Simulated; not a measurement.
A series of runs on HfNCl (layers cut from the bulk crystal).

The cell holds 6 atoms: 2 Cl, 2 Hf and 2 N. Cell: a = 3.575 Å, b = 3.575 Å, c = 35.700 Å, α = 90.0°, β = 90.0°, γ = 120.0°. It derives from HfNCl. Vacuum lies along c.

```xyz
6
Lattice="3.5746 0.0000 0.0000 -1.7873 3.0957 0.0000 0.0000 0.0000 35.7000" Properties=species:S:1:pos:R:3
Cl    1.4759    1.2116   14.7300
Hf    3.2632    0.1798   16.5433
N    -0.3114    2.2435   16.9906
N     3.2632    0.1798   18.7094
Hf   -0.3114    2.2435   19.1567
Cl    1.4759    1.2116   20.9700
```

The structure was relaxed with PBE-D3(BJ). The runs that relaxed it are not among those shown. Spin-orbit coupling is left out unless a run names it.

G0W0 on PBE, 6×6×1 mesh, PAW set soft_1 files, bands and screening cutoff raised together. Program: an electronic-structure code.

```
               run  1000 / bands  G0W0 gap (eV)
901 bands, 97.5 eV          1.11          3.800
  508 bands, 65 eV         1.969          3.735
115 bands, 19.5 eV         8.696          3.993
```

Fit the values against 1000 / bands by a straight line and predict the withheld run, 256 bands, 39 eV (1000 / bands = 3.906). How good is the prediction?

Least squares: the means are x = 3.925 and y = 3.843 eV; Σ(x − x̄)(y − ȳ) = 1.048 and Σ(x − x̄)² = 34.51, so the slope is 0.03035.

G0W0: 3.724 +0.0304 x eV, with an r.m.s. residual of 0.037 eV. It predicts 3.842 eV; the run gave 3.748 eV, a miss of −0.094 eV, 37 % of the range of the series. The form is too simple for this series.

With all rows in place the slope between neighbours lies between -0.07487 and +0.05111, so the series is no line and its intercept is not to be trusted.

Limits: not at the basis limit; coarse mesh for a sheet; no spin-orbit coupling.

[Paths, hosts, dates, memory and timing lines, banners, echoed tables and standing remarks are left out of the program output.]

Wall times in the study that this comes from, which may hold more runs than are used here (G0W0, PBE, HfNCl, 6 atoms, k-mesh 6×6×1, cutoff 420 eV, contour deformation), all on 4 threads of Arm Neoverse V2, shared host:

| empty bands | screening cutoff | wall time |
| --- | --- | --- |
| 470 | 65 eV | 3.4 min |
| 218 | 39 eV | 62 s |
| 77 | 19.5 eV | 29 s |
| 863 | 97.5 eV | 15 min |

[Logs are printed without paths, hosts, clocks, repeated set-up lines and the standing remarks that a program may print on its own settings, such as how far it seeks lower states.]

[Runs of the session that timed out or met a known fault of the program may be left out.]

[Cells called generated may have been cut or substituted from an entry of the Crystallography Open Database or the Materials Project.]

[Hosts, paths, dates, database ids (printed as entryN), source tags and the programs' standing remarks are cut or masked in the printed files.]
